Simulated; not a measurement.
**Y_Ga in GaN (P6_3mc), charge 0**

Aim: the structure, spin and electronic states of Y_Ga in GaN (P6_3mc) with charge 0. The model is a cell of 72 host atoms with 1 Ga taken out and 1 Y put in.

Program: an electronic-structure code. Level of theory: plane-wave PAW DFT, r2SCAN; relaxation and single points of a defect supercell. Results are calculated unless marked as measured.

## Step 1: Starting point

The cell holds 72 atoms: 35 Ga, 36 N and 1 Y. Cell: a = 9.550 Å, b = 9.550 Å, c = 10.368 Å, α = 90.0°, β = 90.0°, γ = 120.0°. It derives from GaN (space group P6_3mc). Nearest the centre at fractional (0.444, 0.556, 0.500): Y34 at 0.00 Å, N11 at 1.95 Å, N43 at 1.95 Å, N35 at 1.95 Å, N40 at 1.95 Å, Ga9 at 3.18 Å, Ga13 at 3.18 Å, Ga41 at 3.18 Å.

Structure file:

```xyz
72
Lattice="9.5498 0.0000 0.0000 -4.7749 8.2704 0.0000 0.0000 0.0000 10.3677" Properties=species:S:1:pos:R:3 pbc="T T T"
Ga    1.5916    0.9189    2.5873
Ga    0.0000    1.8379    5.1792
N     1.5916    0.9189    4.5405
N     0.0000    1.8379    1.9486
Ga    1.5916    0.9189    7.7711
Ga    0.0000    1.8379   10.3630
N     1.5916    0.9189    9.7243
N     0.0000    1.8379    7.1324
Ga    0.0000    3.6757    2.5873
Ga   -1.5916    4.5947    5.1792
N     0.0000    3.6757    4.5405
N    -1.5916    4.5947    1.9486
Ga    0.0000    3.6757    7.7711
Ga   -1.5916    4.5947   10.3630
N     0.0000    3.6757    9.7243
N    -1.5916    4.5947    7.1324
Ga   -1.5916    6.4325    2.5873
Ga   -3.1833    7.3515    5.1792
N    -1.5916    6.4325    4.5405
N    -3.1833    7.3515    1.9486
Ga   -1.5916    6.4325    7.7711
Ga   -3.1833    7.3515   10.3630
N    -1.5916    6.4325    9.7243
N    -3.1833    7.3515    7.1324
Ga    4.7749    0.9189    2.5873
Ga    3.1833    1.8379    5.1792
N     4.7749    0.9189    4.5405
N     3.1833    1.8379    1.9486
Ga    4.7749    0.9189    7.7711
Ga    3.1833    1.8379   10.3630
N     4.7749    0.9189    9.7243
N     3.1833    1.8379    7.1324
Ga    3.1833    3.6757    2.5873
Y     1.5916    4.5947    5.1792
N     3.1833    3.6757    4.5405
N     1.5916    4.5947    1.9486
Ga    3.1833    3.6757    7.7711
Ga    1.5916    4.5947   10.3630
N     3.1833    3.6757    9.7243
N     1.5916    4.5947    7.1324
Ga    1.5916    6.4325    2.5873
Ga    0.0000    7.3515    5.1792
N     1.5916    6.4325    4.5405
N     0.0000    7.3515    1.9486
Ga    1.5916    6.4325    7.7711
Ga    0.0000    7.3515   10.3630
N     1.5916    6.4325    9.7243
N     0.0000    7.3515    7.1324
Ga    7.9582    0.9189    2.5873
Ga    6.3665    1.8379    5.1792
N     7.9582    0.9189    4.5405
N     6.3665    1.8379    1.9486
Ga    7.9582    0.9189    7.7711
Ga    6.3665    1.8379   10.3630
N     7.9582    0.9189    9.7243
N     6.3665    1.8379    7.1324
Ga    6.3665    3.6757    2.5873
Ga    4.7749    4.5947    5.1792
N     6.3665    3.6757    4.5405
N     4.7749    4.5947    1.9486
Ga    6.3665    3.6757    7.7711
Ga    4.7749    4.5947   10.3630
N     6.3665    3.6757    9.7243
N     4.7749    4.5947    7.1324
Ga    4.7749    6.4325    2.5873
Ga    3.1833    7.3515    5.1792
N     4.7749    6.4325    4.5405
N     3.1833    7.3515    1.9486
Ga    4.7749    6.4325    7.7711
Ga    3.1833    7.3515   10.3630
N     4.7749    6.4325    9.7243
N     3.1833    7.3515    7.1324
```

The host's dielectric constants go in as inputs: (5.83, 5.83, 6.02) for the electrons alone, (10.10, 10.10, 11.19) with the ions, computed on the host (DFPT, PBEsol, on the r2SCAN cell), and a cell off the functional's own equilibrium shifts the ionic part.

The cell's shortest repeat is 9.5 Å.

## Step 2: Geometry, r2SCAN

Each atom starts 0.05 Å or so off its site in a random direction: a symmetric start keeps its symmetry, and would miss off-centre moves and Jahn–Teller distortions. Forces are taken at one point at (¼, ¼, ¼).

q0.relax/input.yaml

```yaml
crystal:
  lattice:
    - [3.18327254, 0.0, 0.0]
    - [-1.59163627, 2.75679489, 0.0]
    - [0.0, 0.0, 5.18383161]
  atoms:
    - { symbol: Ga, position: [0.66666667, 0.33333333, 0.49910624] }
    - { symbol: Ga, position: [0.33333333, 0.66666667, 0.99910624] }
    - { symbol: "N", position: [0.66666667, 0.33333333, 0.87589376] }
    - { symbol: "N", position: [0.33333333, 0.66666667, 0.37589376] }
  supercell: [3, 3, 2]
  defects: [{ substitution: { at: 33, symbol: "Y" } }]
basis:
  ecutwfc: 500
  xc_grid: 2
hamiltonian:
  xc: r2scan
  pseudopotentials: { kind: paw, paw: { folder: soft_1 } }
kpoints:
  mp_grid: { grid: [1, 1, 1], shift: [0.25, 0.25, 0.25] }
scf:
  occupations: { method: fixed }
  max_iter: 100
output:
  forces: true
  charged_corrections: { epsilon: [5.83, 5.83, 6.02], static_epsilon: [10.1, 10.1, 11.19] }
relax:
  f_tol: 0.02
  max_steps: 80
  random_displacement: { amplitude: 0.05, seed: 985 }
checkpoint:
  write: "../q0.relax.run"
  compress: false
  write_wavefunctions: true
  write_every: 100000
```

Run with:

```console
$ dft run input.yaml --threads 8 --pin off --max-ram 15073MiB --backend cpu --events-out ev --progress --plain --runs-dir out
```

Numbers of over 12 decimals in the logs are rounded to 6 here.

What it wrote:

```text
[... repeated set-up lines and file paths are left out, and long positions are rounded to six places ...]
Engine: dft, aarch64-unknown-linux-gnu
Pseudopotentials: kind: paw
Pseudopotential: Ga, paw, valence charge 13, recommended cutoff 500 eV (meta_gga), soft_1/Ga.paw
Pseudopotential: N, paw, valence charge 5, recommended cutoff 500 eV (meta_gga), soft_1/N.paw
Pseudopotential: Y, paw, valence charge 11, recommended cutoff 500 eV (meta_gga), soft_1/Y.paw
Functional definition: r2SCAN
  parameter k0 = 0.174
  parameter k1 = 0.065
  parameter a1 = 4.9479
  exchange = r2scan_x(k0 = k0, k1 = k1, a1 = a1)
  correlation = r2scan_c
Crystal: 72 atoms, lattice volume = 818.845 Å³
Basis set: ecut = 500 eV, 20899 PW (Γ), exchange–correlation on 144×144×160 points (8 copies of the dense FFT grid, shifted against one another)
Bands: 395, of which v1, the nominal top of the filled ones, is band 323 counted from 1 (322 counted from 0)
Symmetry: 1 space group operations
k-points: 1
Non-local potential: Ga, projectors of the file, l = 0: 2, l = 1: 2, l = 2: 3, l = 3: 1
Non-local potential: N, projectors of the file, l = 0: 2, l = 1: 2, l = 2: 1
Non-local potential: Y, projectors of the file, l = 0: 3, l = 1: 2, l = 2: 2, l = 3: 1
PAW form: soft (Blöchl's): semilocal exchange-correlation on the pseudo side does not see the compensation charge
PAW frozen core: Ga, regenerated for the run's functional (the file was generated under x = pbe(κ = 0.804, μ = 0.219515), c = pbe(β = 0.066725))
PAW frozen core: N, regenerated for the run's functional (the file was generated under x = pbe(κ = 0.804, μ = 0.219515), c = pbe(β = 0.066725))
PAW frozen core: Y, regenerated for the run's functional (the file was generated under x = pbe(κ = 0.804, μ = 0.219515), c = pbe(β = 0.066725))
PAW one-centre angular grid: Ga, 590 points (default); XC on 160 Gauss nodes
PAW one-centre angular grid: N, 302 points (default); XC on 160 Gauss nodes
PAW one-centre angular grid: Y, 590 points (default); XC on 160 Gauss nodes
Initial density: superposition of atomic densities (chi_scale 0.1, normalization cell, long waves kept (reshape's long-wave potential 0.16 eV rms))
Initial wavefunctions: pseudopotential atomic-orbital guess
Functional: x = r2scan, c = r2scan; τ floored in thin density (d = 2e-4 eV/Å³)
SCF iter   1: F=—  HF=-150438.222767 eV  |F-HF|=—  |Δ(HF+E_count)|=         —  Δρ=1.17e-1  dr2=1.01e2  dr2_τ=1.11e1  ethr=3.10e-3  ⟨swp⟩=5.0  Hψ=1056  notcnv=0  defer=68
preconditioner: auto → Resta (q_TF=auto, 2.623 Å⁻¹)  ε∞=4.5  [insulator: Δε(μ)=4.185 eV  Ē_g=17.722 eV  n_scr=236 (ndim 8)  ℏωp=32.9 eV  f_vac=0.000  ε∞_Penn≈4.5]
SCF iter   2: F=—  HF=-150416.628510 eV  |F-HF|=—  |Δ(HF+E_count)|=    2.16e1  Δρ=5.23e-2  dr2=1.52e1  dr2_τ=1.39e0  ethr=3.10e-3  ⟨swp⟩=3.0  Hψ=763  notcnv=0  defer=69
SCF iter   3: F=—  HF=-150417.353459 eV  |F-HF|=—  |Δ(HF+E_count)|=   7.25e-1  Δρ=1.76e-2  dr2=2.09e0  dr2_τ=1.74e-1  ethr=2.36e-3  ⟨swp⟩=3.0  Hψ=1095  notcnv=0  defer=66
SCF iter   4: F=—  HF=-150417.271791 eV  |F-HF|=—  |Δ(HF+E_count)|=   8.17e-2  Δρ=3.84e-3  dr2=9.85e-2  dr2_τ=8.13e-3  ethr=3.23e-4  ⟨swp⟩=2.0  Hψ=655  notcnv=0  defer=69
SCF iter   5: F=—  HF=-150417.324065 eV  |F-HF|=—  |Δ(HF+E_count)|=   5.23e-2  Δρ=2.40e-3  dr2=3.03e-2  dr2_τ=1.98e-3  ethr=1.52e-5  ⟨swp⟩=3.0  Hψ=648  notcnv=0  defer=70
SCF iter   6: F=—  HF=-150417.307208 eV  |F-HF|=—  |Δ(HF+E_count)|=   1.69e-2  Δρ=3.92e-4  dr2=1.57e-3  dr2_τ=9.19e-5  ethr=4.69e-6  ⟨swp⟩=2.0  Hψ=650  notcnv=0  defer=70
SCF iter   7: F=—  HF=-150417.307652 eV  |F-HF|=—  |Δ(HF+E_count)|=   4.44e-4  Δρ=1.69e-4  dr2=2.04e-4  dr2_τ=3.41e-5  ethr=2.43e-7  ⟨swp⟩=2.0  Hψ=718  notcnv=0  defer=70
SCF iter   8: F=—  HF=-150417.307650 eV  |F-HF|=—  |Δ(HF+E_count)|=   1.97e-6  Δρ=6.15e-5  dr2=2.72e-5  dr2_τ=2.04e-6  ethr=3.15e-8  ⟨swp⟩=2.0  Hψ=651  notcnv=0  defer=70
SCF iter   9: F=-150417.307665 eV  HF=-150417.307668 eV  |F-HF|=2.77e-6  |Δ(HF+E_count)|=   1.83e-5  Δρ=2.34e-5  dr2=4.98e-6  dr2_τ=4.75e-7  ethr=1.55e-9  ⟨swp⟩=4.0  Hψ=1074  notcnv=0
SCF 1 converged in 9 iterations: F = -150417.307665 eV  dr2 = 4.98e-6
  greatest PAW one-centre occupation: 0.997 electrons in one spin orbital (limit 2), on the Y atom at site 33 (counted from 0), in its partial waves of l = 0
relax step   1: F+E_penalty+E_count = -150417.30766533 eV  Δ(F+E_penalty+E_count) = +0.000e0 eV  max|allowed force component| = 6.328e0 eV/Å  Δτ_max = 0.0000 Å  (9 SCF iters, dr2 threshold 1.00e-5 eV, accepted)
[... the SCF cycles and remarks between the steps are left out from here to the last step ...]
relax step   2: F+E_penalty+E_count = -150421.13106135 eV  Δ(F+E_penalty+E_count) = -3.823e0 eV  max|allowed force component| = 1.150e0 eV/Å  Δτ_max = 0.1962 Å  (6 SCF iters, dr2 threshold 1.00e-4 eV, accepted)
relax step   3: F+E_penalty+E_count = -150421.78253869 eV  Δ(F+E_penalty+E_count) = -6.515e-1 eV  max|allowed force component| = 2.475e-1 eV/Å  Δτ_max = 0.0620 Å  (6 SCF iters, dr2 threshold 8.27e-5 eV, accepted)
relax step   4: F+E_penalty+E_count = -150421.79503480 eV  Δ(F+E_penalty+E_count) = -1.250e-2 eV  max|allowed force component| = 2.836e-2 eV/Å  Δτ_max = 0.0119 Å  (6 SCF iters, dr2 threshold 3.83e-6 eV, accepted)
SCF iter   1: F=—  HF=-150421.794718 eV  |F-HF|=—  |Δ(HF+E_count)|=         —  Δρ=3.88e-4  dr2=4.67e-4  dr2_τ=1.45e-3  ethr=8.58e-7  ⟨swp⟩=4.0  Hψ=891  notcnv=0  defer=70
SCF iter   2: F=—  HF=-150421.795149 eV  |F-HF|=—  |Δ(HF+E_count)|=   4.31e-4  Δρ=2.03e-4  dr2=1.22e-4  dr2_τ=3.18e-6  ethr=7.23e-8  ⟨swp⟩=2.0  Hψ=754  notcnv=0  defer=66
SCF iter   3: F=—  HF=-150421.795154 eV  |F-HF|=—  |Δ(HF+E_count)|=   4.40e-6  Δρ=3.77e-5  dr2=1.29e-5  dr2_τ=1.83e-6  ethr=1.90e-8  ⟨swp⟩=2.0  Hψ=650  notcnv=0  defer=66
SCF iter   4: F=—  HF=-150421.795688 eV  |F-HF|=—  |Δ(HF+E_count)|=   5.35e-4  Δρ=1.63e-5  dr2=1.79e-6  dr2_τ=3.14e-7  ethr=2.00e-9  ⟨swp⟩=2.0  Hψ=621  notcnv=0  defer=66
SCF iter   5: F=—  HF=-150421.795689 eV  |F-HF|=—  |Δ(HF+E_count)|=   2.43e-7  Δρ=6.62e-6  dr2=3.64e-7  dr2_τ=1.01e-8  ethr=2.77e-10  ⟨swp⟩=2.0  Hψ=649  notcnv=0  defer=66
SCF iter   6: F=-150421.795689 eV  HF=-150421.795689 eV  |F-HF|=5.64e-8  |Δ(HF+E_count)|=   5.66e-8  Δρ=2.57e-6  dr2=4.73e-8  dr2_τ=2.31e-9  ethr=1.55e-11  ⟨swp⟩=4.0  Hψ=1051  notcnv=0
SCF 5 converged in 6 iterations: F = -150421.795689 eV  dr2 = 4.73e-8
relax step   5: F+E_penalty+E_count = -150421.79568856 eV  Δ(F+E_penalty+E_count) = -6.538e-4 eV  max|allowed force component| = 8.102e-3 eV/Å  Δτ_max = 0.0031 Å  (6 SCF iters, accepted)
NSCF: frozen V_eff on 1 k-points
the band table was solved once a step of the walk had ended and its energy, with any forces and stress, was formed, with the checks that follow a solve (1562 applications of the Hamiltonian). They found nothing against the state; [...]
iter 1 solved again at ethr=7.33e-12 eV; its pass at ethr=3.10e-3 eV (dr2=4.74e-8 eV) is discarded
SCF iter   1: F=—  HF=-150421.795689 eV  |F-HF|=—  |Δ(HF+E_count)|=         —  Δρ=2.57e-6  dr2=4.74e-8  dr2_τ=2.32e-9  ethr=7.33e-12  ⟨swp⟩=1.0  Hψ=1099  notcnv=0
SCF iter   2: F=-150421.795689 eV  HF=-150421.795689 eV  |F-HF|=2.91e-11  |Δ(HF+E_count)|=   1.93e-8  Δρ=1.16e-6  dr2=1.21e-8  dr2_τ=5.36e-10  ethr=7.33e-12  ⟨swp⟩=3.0  Hψ=1041  notcnv=0
SCF 6 converged in 2 iterations: F = -150421.795689 eV  dr2 = 1.21e-8
NSCF: frozen V_eff on 1 k-points
the band table was solved once a step of the walk had ended and its energy, with any forces and stress, was formed, with the checks that follow a solve (1121 applications of the Hamiltonian). They found nothing against the state; [...]
SCF converged after 2 iterations
Free energy (F): -150421.795689 eV
Harris-Foulkes:  -150421.795689 eV  (|F-HF|=2.91e-11)
Internal energy: -150421.795689 eV  (E = F + TS)
E sigma→0 (E₀):  -150421.795689 eV
Fermi energy:    9.393121 eV
--- Per-component energies (eV) ---
  E_band       = -504.738105
  E_kinetic    = 8885.257417
  E_local      = -50382.306782  (includes V_loc(G=0)·N_el)
  E_nonlocal   = -1793.143515
  E_hartree    = 31805.468389
  E_xc         = -4297.858834
  E_vxc        = -5228.570743  (∫ρ·V_xc dr)
  E_paw        = -77913.553113  (= ΣΔE_a)
  E_vpaw       = -15882.043683  (= ΣTr[D̂ρ^β])
  E_aug_tail   = 0.000858  (compensation charges beyond the density's cutoff)
  E_vtau       = 285.132128  (kinetic-family band-sum trace: ∫τ·v_τ [+ j·A + Jᵃ·Aᵃ] dr)
  E_ewald      = -56701.584537
  E_core_change = -24.075572  (= ΣΔE_core)
  E_smearing   = -0.000000  (= −TS)
  E_closure    = -0.000000  (closes the sum)
  Σ components = -150421.795689   (vs F -150421.795689, Δ=0.00e0)
--- Forces (eV/Å), atoms counted from 1 ---
  atom   1  Ga    -0.00046622     0.00074430     0.00589148
  atom   2  Ga    -0.00170009     0.00186032     0.00054440
  [... 6 atoms left out ...]
  atom   9  Ga    -0.00223694    -0.00397043     0.00323680
  [... 1 atom left out ...]
  atom  11  N     -0.00551220    -0.00552418    -0.00246578
  [... 1 atom left out ...]
  atom  13  Ga     0.00066613    -0.00098342     0.00052569
  [... 19 atoms left out ...]
  atom  33  Ga     0.00064577    -0.00053651    -0.00076874
  atom  34  Y      0.00121861    -0.00780614    -0.00798843
  atom  35  N      0.00402083     0.00075764     0.00048378
  [... 4 atoms left out ...]
  atom  40  N      0.00191261     0.00261975    -0.00006146
  atom  41  Ga    -0.00120409     0.00588519     0.00110707
  [... 1 atom left out ...]
  atom  43  N      0.00165437    -0.00085063     0.00583713
  [... 1 atom left out ...]
  atom  45  Ga     0.00039159    -0.00465225     0.00512941
  [... 27 atoms left out ...]
  max |Σ_I F_I| component: 8.65e-3 eV/Å
--- Band table (eV) ---
  k-point 0: bands = ["-31.5908", "-11.4777", "-11.4719", "-11.4156", [... 387 left out ...] "18.7196", "18.7946", "18.8236", "18.8818"]
--- Relaxed structure (5 steps of the walk, 5 accepted, 0 SCFs on fresh bases) ---
  F+E_penalty+E_count = -150421.79568856 eV   max|allowed force component| = 8.102e-3 eV/Å
  atoms:
    - { symbol: Ga, position: [0.222349, 0.110510, 0.249717] }
    - { symbol: Ga, position: [0.106353, 0.219200, 0.499301] }
    [... 6 atoms left out ...]
    - { symbol: Ga, position: [0.216690, 0.441352, 0.245672] }
    [... 1 atom left out ...]
    - { symbol: N, position: [0.197506, 0.432638, 0.429953] }
    [... 1 atom left out ...]
    - { symbol: Ga, position: [0.220181, 0.442981, 0.756027] }
    [... 19 atoms left out ...]
    - { symbol: Ga, position: [0.558985, 0.440788, 0.245301] }
    - { symbol: Y, position: [0.445479, 0.554888, 0.497976] }
    - { symbol: N, position: [0.568469, 0.431281, 0.429820] }
    [... 4 atoms left out ...]
    - { symbol: N, position: [0.444788, 0.555072, 0.709303] }
    - { symbol: Ga, position: [0.558561, 0.783217, 0.245635] }
    [... 1 atom left out ...]
    - { symbol: N, position: [0.567484, 0.802841, 0.429843] }
    [... 1 atom left out ...]
    - { symbol: Ga, position: [0.556876, 0.779704, 0.756044] }
    [... 27 atoms left out ...]
```

Wall time 91 s (8 threads of Arm Neoverse V2, shared host); peak memory 2.9 GiB.

The steps of the relaxation:

```
step  energy less that of the first step (eV)  largest force component (eV/Å)
   1                                   0.0000                          6.3276
   2                                  -3.8234                          1.1502
   3                                  -4.4749                          0.2475
   4                                  -4.4874                          0.0284
   5                                  -4.4880                          0.0081
```

The atoms that moved most (Å, from the sites as typed, ahead of the random displacement, the mean shift of all atoms taken out):

```
atom      dx      dy      dz  length
 N35   0.184  -0.107  -0.087   0.230
 N43  -0.008   0.209  -0.086   0.227
 N11  -0.182  -0.096  -0.085   0.222
 N40   0.004  -0.002   0.219   0.219
Ga33   0.048  -0.028  -0.046   0.073
Ga37   0.020  -0.012   0.066   0.070
Ga45   0.002   0.018   0.065   0.067
Ga13  -0.014  -0.010   0.065   0.067
```

The largest force component ends at 0.0081 eV/Å, within the tolerance of 0.02 eV/Å. The energy fell by 4.49 eV, counted from the randomly displaced start.

Neighbours of Y34 at the end:

```
atom  distance (Å)
 N35         2.158
 N11         2.169
 N43         2.169
 N40         2.191
 N36         3.163
Ga58         3.212
Ga26         3.214
Ga66         3.219
 Ga2         3.222
Ga33         3.226
Ga41         3.227
 Ga9         3.228
Ga42         3.230
Ga10         3.232
Ga37         3.253
Ga45         3.258
```

[end of part 1 of 2]

[Logs are printed without paths, hosts, clocks, repeated set-up lines and the standing remarks that a program may print on its own settings, such as how far it seeks lower states.]

[Hosts, paths, dates, database ids (printed as entryN), source tags and the programs' standing remarks are cut or masked in the printed files.]

[A defect's name tells the site on which it was built; relaxed atoms can leave that site.]

[For some hosts the program warned that the k-mesh of the response run may be too coarse for force constants and the static dielectric constant; such warnings are not shown here.]
